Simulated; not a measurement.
# GaS: band edges against volume, part 3 of 4

Aim: follow the gap, extrema and masses of GaS with volume. The cell was relaxed beforehand at this level; its volume lies 1.8 % under that of the starting entry.

DFT PBEsol, scalar-relativistic, plane waves, PAW.

So far, gap (eV): step 5 (curvature at the band edges, V/V0 1.06) 1.96; step 8 (V/V0 1.03) 1.83.

### 11. Effective masses, V/V0 0.97

File input.yaml:

```yaml
crystal:
  lattice:
    - [1.7848501046, 1.0304836883, 7.7527761882]
    - [-1.7848501046, 1.0304836883, 7.7527761882]
    - [0.0, -2.0609673767, 7.7527761882]
  atoms:
    - { symbol: Ga, position: [0.9477975142, 0.9477975142, 0.9477975142] }
    - { symbol: Ga, position: [0.0522024858, 0.0522024858, 0.0522024858] }
    - { symbol: S, position: [0.2345426538, 0.2345426538, 0.2345426538] }
    - { symbol: S, position: [0.7654573462, 0.7654573462, 0.7654573462] }
kpoints:
  mp_grid: { grid: [9, 9, 9] }
hamiltonian:
  xc: pbesol
scf:
  occupations: { method: gaussian, width: 0.01 }
  n_extra_bands: 10
output:
  eigenvalues: true
  eigenstates:
    kpoints:
      - [0.0, -0.5, -0.5]
      - [0.002272542, -0.502272542, -0.5]
      - [0.001312053, -0.498687947, -0.502624105]
      - [0.009871141, -0.490128859, -0.490128859]
      - [0.002534691, -0.500679168, -0.501855523]
      - [0.000679168, -0.502534691, -0.498144477]
      - [0.008586881, -0.494626979, -0.493020049]
      - [-0.005373021, -0.508586881, -0.506979951]
      [... 204 more points cut here ...]
checkpoint:
  read: start.run
  write: ck
  compress: false
  write_wavefunctions: false
  write_every: 100000
```

Run with:

```console
$ dft run input.yaml --threads 4 --pin off --max-ram 8192MiB --backend cpu --events-out ev --progress --plain --runs-dir out
```

Numbers of over 12 decimals in the logs are rounded to 6 here.

The program printed:

```text
[...]
Crystal: 4 atoms, lattice volume = 85.556 Å³
Basis set: ecut = 420 eV, 1627 PW (Γ), FFT grids on a1−a3, a2−a3, a3
Bands: 29, of which v1, the nominal top of the filled ones, is band 19 counted from 1 (18 counted from 0)
Symmetry: 12 space group operations
[...]
k-points: 85 of 729
[...]
--- Band table (eV; the first three rows and the last of 85) ---
  k-point 0: bands = [... 15 lower, 4.8155, 4.8406, 4.8406, 4.8791, 8.5787, 9.3938, 10.9265, 10.9265, ... 6 higher]
  k-point 1: bands = [... 15 lower, 4.1926, 4.6177, 4.6558, 5.1785, 9.0967, 9.9769, 10.4021, 11.1768, ... 6 higher]
  k-point 2: bands = [... 15 lower, 3.7089, 4.1848, 4.2424, 5.3401, 8.9584, 9.6349, 10.1552, 11.5975, ... 6 higher]
  k-point 84: bands = [... 15 lower, 4.0467, 4.5333, 4.7443, 6.2595, 8.6747, 9.7946, 10.6110, 11.2411, ... 6 higher]
[key lines of the parts left out:]
SCF converged after 2 iterations
Free energy (F): -9258.799807 eV
Fermi energy:    7.118337 eV
```

The job ended after 10 s (4 threads of Arm Neoverse N1, shared host; peak memory 0.49 GiB; 40 s of CPU time).

Principal masses from central differences at 0.008 and 0.03 1/Å; none where several bands meet, where no mass tensor could be fitted or where the gap at the point is too small for a parabola. Band extrema:

```tsv
band	point	k1	k2	k3	valleys in the zone	degeneracy	E - E_VBM (eV)	direct gap there (eV)	m1 (m_e)	m2 (m_e)	m3 (m_e)	DOS mass of one valley (m_e)	conductivity mass (m_e)	non-parabolicity (1/eV)
conduction	F	0	-0.5	-0.5	3	1	1.591	3.477	0.337	0.349	4.17	0.789	0.494	-
conduction	T	-0.5	-0.5	-0.5	1	1	1.617	1.617	0.181	0.181	0.221	0.194	0.193	-
conduction	L	0	0	-0.5	3	1	1.691	3.153	0.231	0.363	0.746	0.397	0.356	-
valence	T	-0.5	-0.5	-0.5	1	1	0	1.617	0.149	3.13	3.13	1.13	0.409	-
```

At V/V0 = 0.97 the gap is 1.59 eV, from T to F, against 1.83 eV (T to T) at 1.03.

### 12. Another volume, V/V0 0.94

The next volume of the series.

The cell differs from the one that the last finished run ended in (a 8.022 → 8.049 Å, b 8.022 → 8.049 Å, c 8.022 → 8.049 Å, α 25.7 → 25.2°, β 25.7 → 25.2°, γ 25.7 → 25.2°).

File input.yaml:

```yaml
crystal:
  lattice:
    - [1.7528316274, 1.0119978119, 7.7899821472]
    - [-1.7528316274, 1.0119978119, 7.7899821472]
    - [0.0, -2.0239956238, 7.7899821472]
  atoms:
    - { symbol: Ga, position: [0.9490128906, 0.9490128906, 0.9490128906] }
    - { symbol: Ga, position: [0.0509871094, 0.0509871094, 0.0509871094] }
    - { symbol: S, position: [0.2369965476, 0.2369965476, 0.2369965476] }
    - { symbol: S, position: [0.7630034524, 0.7630034524, 0.7630034524] }
kpoints:
  mp_grid: { grid: [9, 9, 9] }
hamiltonian:
  xc: pbesol
scf:
  occupations: { method: gaussian, width: 0.02 }
output:
  forces: true
  stress: true
  eigenvalues: true
relax:
  adjacent_minimum: "off"
  f_tol: 0.001
  max_steps: 60
  cell: { stress_tol: 0.02, fix: [volume] }
```

The program printed:

```text
[...]
Crystal: 4 atoms, lattice volume = 82.910 Å³
Basis set: ecut = 420 eV, 1605 PW (Γ), FFT grids on a1−a3, a2−a3, a3, exchange–correlation on 48×48×108 points (8 copies of the dense FFT grid, shifted against one another)
Bands: 23, of which v1, the nominal top of the filled ones, is band 19 counted from 1 (18 counted from 0)
Symmetry: 12 space group operations
[...]
--- Relaxed structure (5 steps of the walk, 5 accepted, 1 SCFs on fresh bases) ---
[...]
cell:  # Å, volume = 82.9101 Å³
    - [1.777048, 1.025979, 7.579119]
    - [-1.777048, 1.025979, 7.579119]
    - [0, -2.051958, 7.579119]
  atoms:
    - { symbol: Ga, position: [0.946776, 0.946776, 0.946776] }
    - { symbol: Ga, position: [0.053224, 0.053224, 0.053224] }
    - { symbol: S, position: [0.232325, 0.232325, 0.232325] }
    - { symbol: S, position: [0.767675, 0.767675, 0.767675] }
[key lines of the parts left out:]
SCF converged after 7 iterations
Free energy (F): -9258.784662 eV
Fermi energy:    7.517233 eV
P = ⅓ Tr σ = 1.3993 GPa (13.993 kbar)
```

Elapsed: 27 s, on 4 threads; peak memory 0.48 GiB; 1.7 min of CPU time.

Relaxation path:

```tsv
step	energy less that of the first step (eV)	largest force component (eV/Å)	pressure (GPa)	volume (Å³)
1	0.0000	0.5673	4.87	82.91
2	-0.0531	0.1388	2.21	82.91
3	-0.0572	0.0283	1.42	82.91
4	-0.0573	0.0054	1.40	82.91
5	-0.0573	0.0003	1.40	82.91
6*	-0.0573	0.0003	1.40	82.91
```

Relaxation steps marked * repeat the geometry before them on a plane-wave basis chosen anew for their cell, so energy and pressure can jump there.

The run keeps the 12 symmetry operations that it works with, so distortions that break them were not tested.

```tsv
conventional cell, symmetrised	before	after	change
a (Å)	3.506	3.554	+1.4 %
b (Å)	3.506	3.554	+1.4 %
c (Å)	23.370	22.737	-2.7 %
volume (Å³/atom)	20.73	20.73	-0.0 %
```

The atoms that moved most (Å, as changes of fractional coordinates times the final cell):

```tsv
atom	dx	dy	dz	length
S3	0.000	0.000	-0.106	0.106
S4	0.000	0.000	0.106	0.106
Ga2	0.000	0.000	0.051	0.051
Ga1	0.000	0.000	-0.051	0.051
```

The relaxed structure:

```cif
data_structure
_symmetry_space_group_name_H-M 'P 1'
_symmetry_Int_Tables_number 1
_cell_length_a 7.8520
_cell_length_b 7.8520
_cell_length_c 7.8520
_cell_angle_alpha 26.161
_cell_angle_beta 26.161
_cell_angle_gamma 26.161
_cell_volume 82.91
loop_
_atom_site_label
_atom_site_type_symbol
_atom_site_fract_x
_atom_site_fract_y
_atom_site_fract_z
_atom_site_occupancy
Ga1 Ga 0.94678 0.94678 0.94678 1
Ga2 Ga 0.05322 0.05322 0.05322 1
S3 S 0.23232 0.23232 0.23232 1
S4 S 0.76768 0.76768 0.76768 1
```

The relaxation ends with a largest force component of 3.0e-4 eV/Å.

### 13. Bands over the whole zone, V/V0 0.94

File input.yaml:

```yaml
crystal:
  lattice:
    - [1.777047581, 1.0259788993, 7.5791194438]
    - [-1.777047581, 1.0259788993, 7.5791194438]
    - [0.0, -2.0519577985, 7.5791194438]
  atoms:
    - { symbol: Ga, position: [0.9467764903, 0.9467764903, 0.9467764903] }
    - { symbol: Ga, position: [0.0532235097, 0.0532235097, 0.0532235097] }
    - { symbol: S, position: [0.2323246553, 0.2323246553, 0.2323246553] }
    - { symbol: S, position: [0.7676753447, 0.7676753447, 0.7676753447] }
kpoints:
  mp_grid: { grid: [9, 9, 9] }
  band_path:
    path:
      - [[0.0, 0.0, 0.0], [0.5, 0.5, 0.5], [0.8211168, 0.1788832, 0.5]]
      - [[0.5, -0.1788832, 0.1788832], [0.5, 0.0, 0.0], [0.0, 0.0, 0.0], [0.3394416, -0.3394416, 0.0]]
      - [[0.6605584, 0.0, 0.3394416], [0.5, 0.0, 0.5], [0.0, 0.0, 0.0]]
    npoints: 8
hamiltonian:
  xc: pbesol
scf:
  occupations: { method: gaussian, width: 0.01 }
  n_extra_bands: 10
output:
  eigenvalues: true
  boltztrap: { nscf_kmesh: [18, 18, 18] }
checkpoint:
  read: start.run
  write: ck
  compress: false
  write_wavefunctions: false
  write_every: 100000
```

The program printed:

```text
[...]
Crystal: 4 atoms, lattice volume = 82.910 Å³
Basis set: ecut = 420 eV, 1609 PW (Γ), FFT grids on a1−a3, a2−a3, a3
Bands: 29, of which v1, the nominal top of the filled ones, is band 19 counted from 1 (18 counted from 0)
Symmetry: 12 space group operations
[...]
k-points: 85 of 729
[...]
--- Band table (eV; the first three rows and the last of 85) ---
  k-point 0: bands = [... 15 lower, 5.1824, 5.1824, 5.2505, 5.2505, 9.0874, 9.8736, 11.3144, 11.3144, ... 6 higher]
  k-point 1: bands = [... 15 lower, 4.6060, 4.9861, 5.0568, 5.5035, 9.5814, 10.4405, 10.8106, 11.5719, ... 6 higher]
  k-point 2: bands = [... 15 lower, 4.1737, 4.5580, 4.6236, 5.6855, 9.3729, 10.0315, 10.5652, 12.0109, ... 6 higher]
  k-point 84: bands = [... 15 lower, 4.4324, 4.8950, 5.1536, 6.7273, 9.1325, 10.1969, 11.0436, 11.6628, ... 6 higher]
[key lines of the parts left out:]
SCF converged after 2 iterations
Free energy (F): -9258.784698 eV
Fermi energy:    7.517344 eV
```

Wall time 23 s (4 threads); peak memory 0.79 GiB; 90 s of CPU time.

### 14. Curvature at the band edges, V/V0 0.94

input.yaml, the sections that differ from step 13:

```yaml
kpoints:
  mp_grid: { grid: [9, 9, 9] }
output:
  eigenvalues: true
  eigenstates:
    kpoints:
      - [0.0, -0.5, -0.5]
      - [0.002262607, -0.502262607, -0.5]
      - [0.001306317, -0.498693683, -0.502612634]
      - [0.009650035, -0.490349965, -0.490349965]
      - [0.00252361, -0.500676199, -0.501847411]
      - [0.000676199, -0.50252361, -0.498152589]
      - [0.00842351, -0.4947763, -0.493176395]
      - [-0.0052237, -0.50842351, -0.506823605]
      [... 204 more points cut here ...]
# crystal, hamiltonian, scf, checkpoint: as in step 13
```

The program printed:

```text
[...]
Crystal: 4 atoms, lattice volume = 82.910 Å³
Basis set: ecut = 420 eV, 1609 PW (Γ), FFT grids on a1−a3, a2−a3, a3
Bands: 29, of which v1, the nominal top of the filled ones, is band 19 counted from 1 (18 counted from 0)
Symmetry: 12 space group operations
[...]
k-points: 85 of 729
[...]
--- Band table (eV; the first three rows and the last of 85) ---
  k-point 0: bands = [... 15 lower, 5.1824, 5.1824, 5.2505, 5.2505, 9.0874, 9.8736, 11.3144, 11.3144, ... 6 higher]
  k-point 1: bands = [... 15 lower, 4.6060, 4.9861, 5.0568, 5.5035, 9.5814, 10.4405, 10.8106, 11.5719, ... 6 higher]
  k-point 2: bands = [... 15 lower, 4.1737, 4.5580, 4.6236, 5.6855, 9.3729, 10.0315, 10.5652, 12.0109, ... 6 higher]
  k-point 84: bands = [... 15 lower, 4.4324, 4.8950, 5.1536, 6.7273, 9.1325, 10.1969, 11.0436, 11.6628, ... 6 higher]
[key lines of the parts left out:]
SCF converged after 2 iterations
Free energy (F): -9258.784698 eV
Fermi energy:    7.517344 eV
```

Elapsed: 11 s, on 4 threads; peak memory 0.48 GiB; 43 s of CPU time.

Principal masses from central differences at 0.008 and 0.03 1/Å; none where several bands meet, where no mass tensor could be fitted or where the gap at the point is too small for a parabola. Band extrema:

```tsv
band	point	k1	k2	k3	valleys in the zone	degeneracy	E - E_VBM (eV)	direct gap there (eV)	m1 (m_e)	m2 (m_e)	m3 (m_e)	DOS mass of one valley (m_e)	conductivity mass (m_e)	non-parabolicity (1/eV)
conduction	F	0	-0.5	-0.5	3	1	1.409	3.498	0.312	0.336	3.12	0.689	0.461	-
conduction	L	0	0	-0.5	3	1	1.53	3.073	0.23	0.314	0.702	0.37	0.335	-
conduction	T	-0.5	-0.5	-0.5	1	1	1.579	1.579	0.181	0.181	0.195	0.186	0.186	-
valence	T	-0.5	-0.5	-0.5	1	1	0	1.579	0.135	2.18	2.18	0.864	0.361	-
```

At V/V0 = 0.94 the gap is 1.41 eV, from T to F, against 1.59 eV (T to F) at 0.97.

### 15. Another volume, V/V0 0.9

The next volume of the series.

The cell differs from the one that the last finished run ended in (a 7.852 → 7.933 Å, b 7.852 → 7.933 Å, c 7.852 → 7.933 Å, α 26.2 → 25.2°, β 26.2 → 25.2°, γ 26.2 → 25.2°).

File input.yaml:

```yaml
crystal:
  lattice:
    - [1.7276075214, 0.9974346675, 7.677880487]
    - [-1.7276075214, 0.9974346675, 7.677880487]
    - [0.0, -1.994869335, 7.677880487]
  atoms:
    - { symbol: Ga, position: [0.9490128906, 0.9490128906, 0.9490128906] }
    - { symbol: Ga, position: [0.0509871094, 0.0509871094, 0.0509871094] }
    - { symbol: S, position: [0.2369965476, 0.2369965476, 0.2369965476] }
    - { symbol: S, position: [0.7630034524, 0.7630034524, 0.7630034524] }
kpoints:
  mp_grid: { grid: [9, 9, 9] }
hamiltonian:
  xc: pbesol
scf:
  occupations: { method: gaussian, width: 0.02 }
output:
  forces: true
  stress: true
  eigenvalues: true
relax:
  adjacent_minimum: "off"
  f_tol: 0.001
  max_steps: 60
  cell: { stress_tol: 0.02, fix: [volume] }
```

The program printed:

```text
[...]
Crystal: 4 atoms, lattice volume = 79.382 Å³
Basis set: ecut = 420 eV, 1561 PW (Γ), FFT grids on a1−a3, a2−a3, a3, exchange–correlation on 48×48×108 points (8 copies of the dense FFT grid, shifted against one another)
Bands: 23, of which v1, the nominal top of the filled ones, is band 19 counted from 1 (18 counted from 0)
Symmetry: 12 space group operations
[...]
--- Relaxed structure (5 steps of the walk, 5 accepted, 1 SCFs on fresh bases) ---
[...]
cell:  # Å, volume = 79.3820 Å³
    - [1.761474, 1.016988, 7.385482]
    - [-1.761474, 1.016988, 7.385482]
    - [0, -2.033975, 7.385482]
  atoms:
    - { symbol: Ga, position: [0.945741, 0.945741, 0.945741] }
    - { symbol: Ga, position: [0.054259, 0.054259, 0.054259] }
    - { symbol: S, position: [0.229757, 0.229757, 0.229757] }
    - { symbol: S, position: [0.770243, 0.770243, 0.770243] }
[key lines of the parts left out:]
SCF converged after 8 iterations
Free energy (F): -9258.734294 eV
Fermi energy:    8.071381 eV
P = ⅓ Tr σ = 3.3174 GPa (33.174 kbar)
```

Run time: 27 s. Hardware: 4 threads; peak memory 0.47 GiB.

The relaxation ends with a largest force component of 9.2e-4 eV/Å.

### 16. Band mesh and path, V/V0 0.9

File input.yaml:

```yaml
crystal:
  lattice:
    - [1.7614743731, 1.0169877035, 7.3854822975]
    - [-1.7614743731, 1.0169877035, 7.3854822975]
    - [0.0, -2.033975407, 7.3854822975]
  atoms:
    - { symbol: Ga, position: [0.9457413317, 0.9457413317, 0.9457413317] }
    - { symbol: Ga, position: [0.0542586683, 0.0542586683, 0.0542586683] }
    - { symbol: S, position: [0.2297573426, 0.2297573426, 0.2297573426] }
    - { symbol: S, position: [0.7702426574, 0.7702426574, 0.7702426574] }
kpoints:
  mp_grid: { grid: [9, 9, 9] }
  band_path:
    path:
      - [[0.0, 0.0, 0.0], [0.5, 0.5, 0.5], [0.8206923, 0.1793077, 0.5]]
      - [[0.5, -0.1793077, 0.1793077], [0.5, 0.0, 0.0], [0.0, 0.0, 0.0], [0.33965385, -0.33965385, 0.0]]
      - [[0.66034615, 0.0, 0.33965385], [0.5, 0.0, 0.5], [0.0, 0.0, 0.0]]
    npoints: 8
hamiltonian:
  xc: pbesol
scf:
  occupations: { method: gaussian, width: 0.01 }
  n_extra_bands: 10
output:
  eigenvalues: true
  boltztrap: { nscf_kmesh: [18, 18, 18] }
checkpoint:
  read: start.run
  write: ck
  compress: false
  write_wavefunctions: false
  write_every: 100000
```

The program printed:

```text
[...]
Crystal: 4 atoms, lattice volume = 79.382 Å³
Basis set: ecut = 420 eV, 1549 PW (Γ), FFT grids on a1−a3, a2−a3, a3
Bands: 29, of which v1, the nominal top of the filled ones, is band 19 counted from 1 (18 counted from 0)
Symmetry: 12 space group operations
[...]
k-points: 85 of 729
[...]
--- Band table (eV; the first three rows and the last of 85) ---
  k-point 0: bands = [... 15 lower, 5.7151, 5.7151, 5.8516, 5.8516, 9.8474, 10.6047, 11.8888, 11.8888, ... 6 higher]
  k-point 1: bands = [... 15 lower, 5.1957, 5.5098, 5.6524, 5.9736, 10.3100, 11.1246, 11.4334, 12.1577, ... 6 higher]
  k-point 2: bands = [... 15 lower, 4.8118, 5.0674, 5.2036, 6.1772, 9.9780, 10.6060, 11.1778, 12.6224, ... 6 higher]
  k-point 84: bands = [... 15 lower, 4.9980, 5.4172, 5.7529, 7.3708, 9.8383, 10.8108, 11.6821, 12.2897, ... 6 higher]
[key lines of the parts left out:]
SCF converged after 2 iterations
Free energy (F): -9258.734330 eV
Fermi energy:    8.071509 eV
```

Run time: 23 s. Hardware: 4 threads; peak memory 0.77 GiB; 88 s of CPU time.

The electronic bands at the labelled points (eV, zero at the Fermi level of the run; v1 is the highest filled band, c1 the lowest empty one):

```tsv
point	v4	v3	v2	v1	c1	c2	c3	c4
Γ	-2.36	-2.36	-2.22	-2.22	1.78	2.53	3.82	3.82
halfway	-2.40	-2.18	-2.18	-1.50	1.56	2.29	3.91	3.91
T	-2.43	-2.14	-2.14	-0.57	1.05	2.17	4.03	4.03
halfway	-4.55	-3.77	-3.51	-1.49	2.54	2.78	3.28	4.28
H2	-5.59	-3.73	-3.67	-2.90	1.32	2.09	2.75	5.64
jump to H0	-5.59	-3.73	-3.67	-2.90	1.32	2.09	2.75	5.64
halfway	-4.92	-4.50	-3.65	-2.23	1.60	1.94	2.96	4.19
L	-4.08	-3.68	-3.60	-2.21	0.78	1.76	1.99	4.33
halfway	-3.29	-3.12	-2.99	-1.88	1.74	2.33	2.93	4.63
Γ	-2.36	-2.36	-2.22	-2.22	1.78	2.53	3.82	3.82
halfway	-3.98	-3.67	-3.04	-1.81	2.06	2.39	3.51	4.66
S0	-5.60	-3.80	-3.66	-2.82	1.42	1.91	2.82	5.63
jump to S2	-5.60	-3.80	-3.66	-2.82	1.42	1.91	2.82	5.63
halfway	-4.71	-4.00	-3.48	-3.06	1.14	2.35	2.69	3.52
F	-3.96	-3.90	-3.35	-2.92	0.61	1.81	1.86	4.14
halfway	-3.54	-3.24	-2.85	-1.62	1.41	2.56	3.11	4.51
Γ	-2.36	-2.36	-2.22	-2.22	1.78	2.53	3.82	3.82
```

The path shows an indirect gap of 1.19 eV (valence top at T, conduction bottom at F). The least direct gap is 1.62 eV.

### 17. Effective masses, V/V0 0.9

input.yaml, the sections that differ from step 16:

```yaml
kpoints:
  mp_grid: { grid: [9, 9, 9] }
output:
  eigenvalues: true
  eigenstates:
    kpoints:
      - [0.0, -0.5, -0.5]
      - [0.002242779, -0.502242779, -0.5]
      - [0.001294869, -0.498705131, -0.502589738]
      - [0.009403488, -0.490596512, -0.490596512]
      - [0.002501495, -0.500670273, -0.501831221]
      - [0.000670273, -0.502501495, -0.498168779]
      - [0.008235154, -0.494936614, -0.49335073]
      - [-0.005063386, -0.508235154, -0.50664927]
      [... 204 more points cut here ...]
# crystal, hamiltonian, scf, checkpoint: as in step 16
```

The program printed:

```text
[...]
Crystal: 4 atoms, lattice volume = 79.382 Å³
Basis set: ecut = 420 eV, 1549 PW (Γ), FFT grids on a1−a3, a2−a3, a3
Bands: 29, of which v1, the nominal top of the filled ones, is band 19 counted from 1 (18 counted from 0)
Symmetry: 12 space group operations
[...]
k-points: 85 of 729
[...]
--- Band table (eV; the first three rows and the last of 85) ---
  k-point 0: bands = [... 15 lower, 5.7151, 5.7151, 5.8516, 5.8516, 9.8474, 10.6047, 11.8888, 11.8888, ... 6 higher]
  k-point 1: bands = [... 15 lower, 5.1957, 5.5098, 5.6524, 5.9736, 10.3100, 11.1246, 11.4334, 12.1577, ... 6 higher]
  k-point 2: bands = [... 15 lower, 4.8118, 5.0674, 5.2036, 6.1772, 9.9780, 10.6060, 11.1778, 12.6224, ... 6 higher]
  k-point 84: bands = [... 15 lower, 4.9980, 5.4172, 5.7529, 7.3708, 9.8383, 10.8108, 11.6821, 12.2897, ... 6 higher]
[key lines of the parts left out:]
SCF converged after 2 iterations
Free energy (F): -9258.734330 eV
Fermi energy:    8.071509 eV
```

Wall time 11 s (4 threads); peak memory 0.47 GiB; 41 s of CPU time.

Principal masses from central differences at 0.008 and 0.03 1/Å; none where several bands meet, where no mass tensor could be fitted or where the gap at the point is too small for a parabola. Band extrema:

```tsv
band	point	k1	k2	k3	valleys in the zone	degeneracy	E - E_VBM (eV)	direct gap there (eV)	m1 (m_e)	m2 (m_e)	m3 (m_e)	DOS mass of one valley (m_e)	conductivity mass (m_e)	non-parabolicity (1/eV)
conduction	F	0	-0.5	-0.5	3	1	1.19	3.537	0.271	0.332	2.37	0.598	0.421	-
conduction	L	0	0	-0.5	3	1	1.358	2.994	0.225	0.268	0.65	0.34	0.309	-
conduction	T	-0.5	-0.5	-0.5	1	1	1.622	1.622	0.175	0.184	0.184	0.181	0.181	-
valence	T	-0.5	-0.5	-0.5	1	1	0	1.622	0.126	1.89	1.89	0.766	0.333	-
```

At V/V0 = 0.9 the gap is 1.19 eV, from T to F, against 1.41 eV (T to F) at 0.94.

(Continued in part 4 of 4.)

[Launcher and loader lines and one remark on files are left out of these logs.]

[Logs are printed without paths, hosts, clocks, repeated set-up lines and the standing remarks that a program may print on its own settings, such as how far it seeks lower states.]

[Hosts, paths, dates, database ids (printed as entryN), source tags and the programs' standing remarks are cut or masked in the printed files.]
